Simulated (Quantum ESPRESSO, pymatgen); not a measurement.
# Al2O3 (corundum): is the PBE cell converged?

A determination of Al2O3 (corundum) (doi:10.1107/S1600576714003379, 2014; from the Crystallography Open Database) has the symmetry R-3c by its coordinates and, in the standard setting, a = 4.7582 Å, c = 12.9897 Å, at 298 K. The entry comes from a compilation or from a paper whose title names another subject. Of 10 other database entries left by a screen for date, conditions and known doubts (one for each paper, copies merged, outliers from papers on other subjects dropped), 10 agree within 0.3 % on the edges; their volumes differ by -0.2 to +0.5 %. An edge of 4.76026 Å at 300 K is reported in pmc:8703277. The database also has entries of this formula in Pna2_1 and C2/m, which weren't examined. The calculations give a static lattice, without the thermal and zero-point expansion that the measured cell holds, so a cell somewhat smaller than measured can be the better one. Before PBE is judged against this, how far do numerical settings move its result?

Main program and level: Quantum ESPRESSO 7.5; plane-wave DFT, scalar-relativistic, without spin-orbit coupling; levels PBE, program as each step says.

Report form: the programs' logs are mostly left out.

### Step 1. Starting point

The structure is trigonal, space group R-3c (No. 167). The conventional cell has a = 4.758 Å, b = 4.758 Å, c = 12.990 Å, α = 90.00°, β = 90.00°, γ = 120.00°. Nearest to Al lie 6 O at 1.85 to 1.97 Å. O has 4 Al at 1.85 to 1.97 Å nearest. Farther neighbours and most contacts between anions are not listed.

### Step 2. PBE, the base run (Quantum ESPRESSO, GBRV 1.5 ultrasoft)

The work starts with PBE at the base settings of this series. The cutoff is 544 eV.

pw.in

```
&control
  calculation = 'vc-relax'
  pseudo_dir = './'
  outdir = './tmp'
  disk_io = 'none'
  tstress = .true.
  tprnfor = .true.
  forc_conv_thr = 3.89e-04
  etot_conv_thr = 1.0e-4
  nstep = 60
/
&system
  ibrav = 0
  nat = 10
  ntyp = 2
  ecutwfc = 40
  ecutrho = 240
  occupations = 'smearing'
  smearing = 'fd'
  degauss = 0.00367
/
&electrons
  conv_thr = 5.0e-08
  mixing_beta = 0.4
  electron_maxstep = 120
/
&ions
/
&cell
  press_conv_thr = 0.15
/
ATOMIC_SPECIES
  Al 26.982 al_pbe_v1.uspp.F.UPF
  O 15.999 o_pbe_v1.2.uspp.F.UPF
CELL_PARAMETERS angstrom
  2.37907600 1.37356017 4.32990000
  -2.37907600 1.37356017 4.32990000
  0.00000000 -2.74712034 4.32990000
ATOMIC_POSITIONS crystal
  Al 0.35229000 0.35229000 0.35229000
  Al 0.14771000 0.14771000 0.14771000
  Al 0.64771000 0.64771000 0.64771000
  Al 0.85229000 0.85229000 0.85229000
  O 0.55621000 0.94379000 0.25000000
  O 0.25000000 0.55621000 0.94379000
  O 0.94379000 0.25000000 0.55621000
  O 0.44379000 0.05621000 0.75000000
  O 0.75000000 0.44379000 0.05621000
  O 0.05621000 0.75000000 0.44379000
K_POINTS automatic
  7 7 7 0 0 0
```

Started as:

```bash
OMP_NUM_THREADS=1 mpirun -n 8 pw.x -nk 8 -in pw.in > pw.x.log
```

It took 3.4 min on 8 MPI ranks of Arm Neoverse N1, shared host; peak memory 0.67 GiB.

The steps of the relaxation:

```tsv
step	energy less that of the first step (eV)	largest force (eV/Å)	volume (Å³)
1	0.0000	0.0423	84.90
2	-0.0787	0.0302	88.86
3	-0.0849	0.0088	88.04
4	-0.0850	0.0038	88.00
5	-0.0850	0.0019	87.99
6	-0.0869	0.0020	87.99
```

```tsv
conventional cell, symmetrised	before	after	change
a (Å)	4.758	4.816	+1.2 %
b (Å)	4.758	4.816	+1.2 %
c (Å)	12.990	13.141	+1.2 %
volume (Å³/atom)	8.49	8.80	+3.7 %
```

The relaxed structure:

```
CELL_PARAMETERS angstrom
2.40813 1.39033 4.38034
-2.40813 1.39033 4.38034
0.00000 -2.78067 4.38034
ATOMIC_POSITIONS crystal
Al 0.35222 0.35222 0.35222
Al 0.14778 0.14778 0.14778
Al 0.64778 0.64778 0.64778
Al 0.85222 0.85222 0.85222
O 0.55616 0.94384 0.25000
O 0.25000 0.55616 0.94384
O 0.94384 0.25000 0.55616
O 0.44384 0.05616 0.75000
O 0.75000 0.44384 0.05616
O 0.05616 0.75000 0.44384
```

Quantum ESPRESSO ends a cell relaxation with one calculation on a basis chosen anew, whose energy isn't comparable with those of the walk. The program keeps the symmetry of the start, so no distortion to lower symmetry was tested.

Conventional cell: a = 4.8163 Å (+1.22 %), c = 13.1410 Å (+1.16 %); volume 8.799 Å³ an atom.

PBE: volume error +3.6 %.

### Step 3. PBE, cutoff 735 eV

This run takes the base input with another plane-wave cutoff, for wavefunctions and density alike. Stress converges more slowly with the basis than energy does, so cells feel a low cutoff first.

pw.in, as its differences from that of step 2:

```diff
@@ -15,4 +15,4 @@
   ntyp = 2
-  ecutwfc = 40
-  ecutrho = 240
+  ecutwfc = 54
+  ecutrho = 324
   occupations = 'smearing'
```

The job ended after 3 min (8 MPI ranks; peak memory 0.93 GiB).

Conventional cell: a = 4.8151 Å (+1.20 %), c = 13.1373 Å (+1.14 %); volume 8.793 Å³ an atom.

PBE, cutoff 735 eV: volume error +3.6 %, against +3.6 % for PBE; the edges move by 0.03 % at most.

### Step 4. PBE, k-mesh 5×5×5

This run takes the base input with another k-mesh, to see whether the cell has converged in Brillouin-zone sampling.

pw.in, as its differences from that of step 3:

```diff
@@ -15,4 +15,4 @@
   ntyp = 2
-  ecutwfc = 54
-  ecutrho = 324
+  ecutwfc = 40
+  ecutrho = 240
   occupations = 'smearing'
@@ -50,2 +50,2 @@
 K_POINTS automatic
-  7 7 7 0 0 0
+  5 5 5 0 0 0
```

The job ended after 61 s (8 MPI ranks; peak memory 0.67 GiB).

Conventional cell: a = 4.8163 Å (+1.22 %), c = 13.1411 Å (+1.17 %); volume 8.799 Å³ an atom.

PBE, k-mesh 5×5×5: volume error +3.6 %, against +3.6 % for PBE; the edges move by 0.00 % at most.

### Step 5. PBE, cutoff 408 eV

pw.in, as its differences from that of step 4:

```diff
@@ -15,4 +15,4 @@
   ntyp = 2
-  ecutwfc = 40
-  ecutrho = 240
+  ecutwfc = 30
+  ecutrho = 180
   occupations = 'smearing'
@@ -50,2 +50,2 @@
 K_POINTS automatic
-  5 5 5 0 0 0
+  7 7 7 0 0 0
```

It took 82 s on 8 MPI ranks; peak memory 0.62 GiB.

Conventional cell: a = 4.7516 Å (-0.14 %), c = 12.9559 Å (-0.26 %); volume 8.444 Å³ an atom.

The last calculation, on a fresh basis, leaves -0.38 GPa. That residue limits the comparison, and a cutoff test may show a larger error.

PBE, cutoff 408 eV: volume error -0.5 %, against +3.6 % for PBE; the edges move by 1.41 % at most.

### Step 6. PBE, k-mesh 9×9×9

pw.in, as its differences from that of step 5:

```diff
@@ -15,4 +15,4 @@
   ntyp = 2
-  ecutwfc = 30
-  ecutrho = 180
+  ecutwfc = 40
+  ecutrho = 240
   occupations = 'smearing'
@@ -50,2 +50,2 @@
 K_POINTS automatic
-  7 7 7 0 0 0
+  9 9 9 0 0 0
```

It took 3 min on 8 MPI ranks; peak memory 0.76 GiB; 23 min of CPU time.

Conventional cell: a = 4.8163 Å (+1.22 %), c = 13.1410 Å (+1.17 %); volume 8.799 Å³ an atom.

PBE, k-mesh 9×9×9: volume error +3.6 %, against +3.6 % for PBE; the edges move by 0.00 % at most.

### Step 7. PBE (QE, PseudoDojo)

Quantum ESPRESSO runs PBE again with another set of potentials, PseudoDojo 0.4.1 norm-conserving, and a cutoff of 1143 eV that wasn't tested.

pw.in, as its differences from that of step 6:

```diff
@@ -15,4 +15,4 @@
   ntyp = 2
-  ecutwfc = 40
-  ecutrho = 240
+  ecutwfc = 84
+  ecutrho = 336
   occupations = 'smearing'
@@ -32,4 +32,4 @@
 ATOMIC_SPECIES
-  Al 26.982 al_pbe_v1.uspp.F.UPF
-  O 15.999 o_pbe_v1.2.uspp.F.UPF
+  Al 26.982 Al.upf
+  O 15.999 O.upf
 CELL_PARAMETERS angstrom
@@ -50,2 +50,2 @@
 K_POINTS automatic
-  9 9 9 0 0 0
+  7 7 7 0 0 0
```

Elapsed: 7 min, on 8 MPI ranks; peak memory 1.1 GiB; 52 min of CPU time.

Conventional cell: a = 4.8003 Å (+0.88 %), c = 13.0985 Å (+0.84 %); volume 8.713 Å³ an atom.

PBE (QE, PseudoDojo): volume error +2.6 %, against +3.6 % for PBE; the edges move by 0.33 % at most; the session doesn't test why.

### Step 8. PBE, cutoff 160 eV

The next run changes the settings shown in the input.

pw.in, as its differences from that of step 7:

```diff
@@ -9,3 +9,3 @@
   etot_conv_thr = 1.0e-4
-  nstep = 60
+  nstep = 30
 /
@@ -15,4 +15,4 @@
   ntyp = 2
-  ecutwfc = 84
-  ecutrho = 336
+  ecutwfc = 11.8
+  ecutrho = 70.8
   occupations = 'smearing'
@@ -32,4 +32,4 @@
 ATOMIC_SPECIES
-  Al 26.982 Al.upf
-  O 15.999 O.upf
+  Al 26.982 al_pbe_v1.uspp.F.UPF
+  O 15.999 o_pbe_v1.2.uspp.F.UPF
 CELL_PARAMETERS angstrom
```

The job ended after 38 s (8 MPI ranks; peak memory 0.38 GiB).

The run finished. A setting was moved off its sound value on purpose, so it serves as a test and not as the result.

The fault put into the input: cutoff far too low (ecut = 160).

Cell at the end: a = 4.011 Å, c = 10.742 Å, against 4.816, 13.141 Å for PBE. The last line of defence is the pressure on a fresh basis, -358 GPa where zero was asked.

An incomplete basis adds a spurious (Pulay) stress, which drives the cell away from its true size. The cure is the recommended cutoff or more.

### Step 9. All runs together

```tsv
run	Δa (%)	Δc (%)	c/a	ΔV (%)	largest atom shift from the start (Å)	wall time
PBE	+1.22	+1.16	2.7285	+3.6	0.001	3.4 min
PBE, cutoff 735 eV	+1.20	+1.14	2.7284	+3.6	0.001	3 min
PBE, k-mesh 5×5×5	+1.22	+1.17	2.7285	+3.6	0.001	61 s
PBE, cutoff 408 eV	-0.14	-0.26	2.7266	-0.5	0.003	82 s
PBE, k-mesh 9×9×9	+1.22	+1.17	2.7285	+3.6	0.001	3 min
PBE (QE, PseudoDojo)	+0.88	+0.84	2.7287	+2.6	0.003	7 min
```

The measured c/a is 2.7300. Shifts are changes of fractional coordinates times the final cell. Quantum ESPRESSO times are on 8 MPI ranks of Arm Neoverse N1, shared host.

### Step 10. Results

| Property | Result |
| --- | --- |
| measured volume | 8.490 Å³ an atom |
| PBE, base settings | 8.799 Å³ an atom (+3.6 %) |
| range over the runs of the table | -0.5 to +3.6 % |

**Reading.** Among the runs of the table, settings and potentials move the PBE volume by 4.2 points at most (PBE, cutoff 408 eV) and single edges by 1.42 %, against a volume error of +3.6 % in the base run. A denser mesh and a higher cutoff move no edge by more than 0.03 %. With other potentials the volume differs by -1.0 points (PBE (QE, PseudoDojo)); their own cutoffs and meshes weren't tested, so this compares set-ups and not programs. Thermal and zero-point motion add to the measured volume, from a few tenths of a percent in stiff or open networks to a few percent in soft salts, soft metals and crystals of the lightest elements. A static lattice lacks it, so the fair target lies below the measured volume, by an amount that wasn't calculated. The other entries differ from the reference by up to 0.5 % in volume. The series held 9 more runs that this account leaves out, of which 1 used unsound settings on purpose. Their results may lie outside the ranges given here.

[Logs are printed without paths, hosts, clocks, repeated set-up lines and the standing remarks that a program may print on its own settings, such as how far it seeks lower states.]

[Hosts, paths, dates, database ids (printed as entryN), source tags and the programs' standing remarks are cut or masked in the printed files.]

[Quantum ESPRESSO's closing line is left out.]
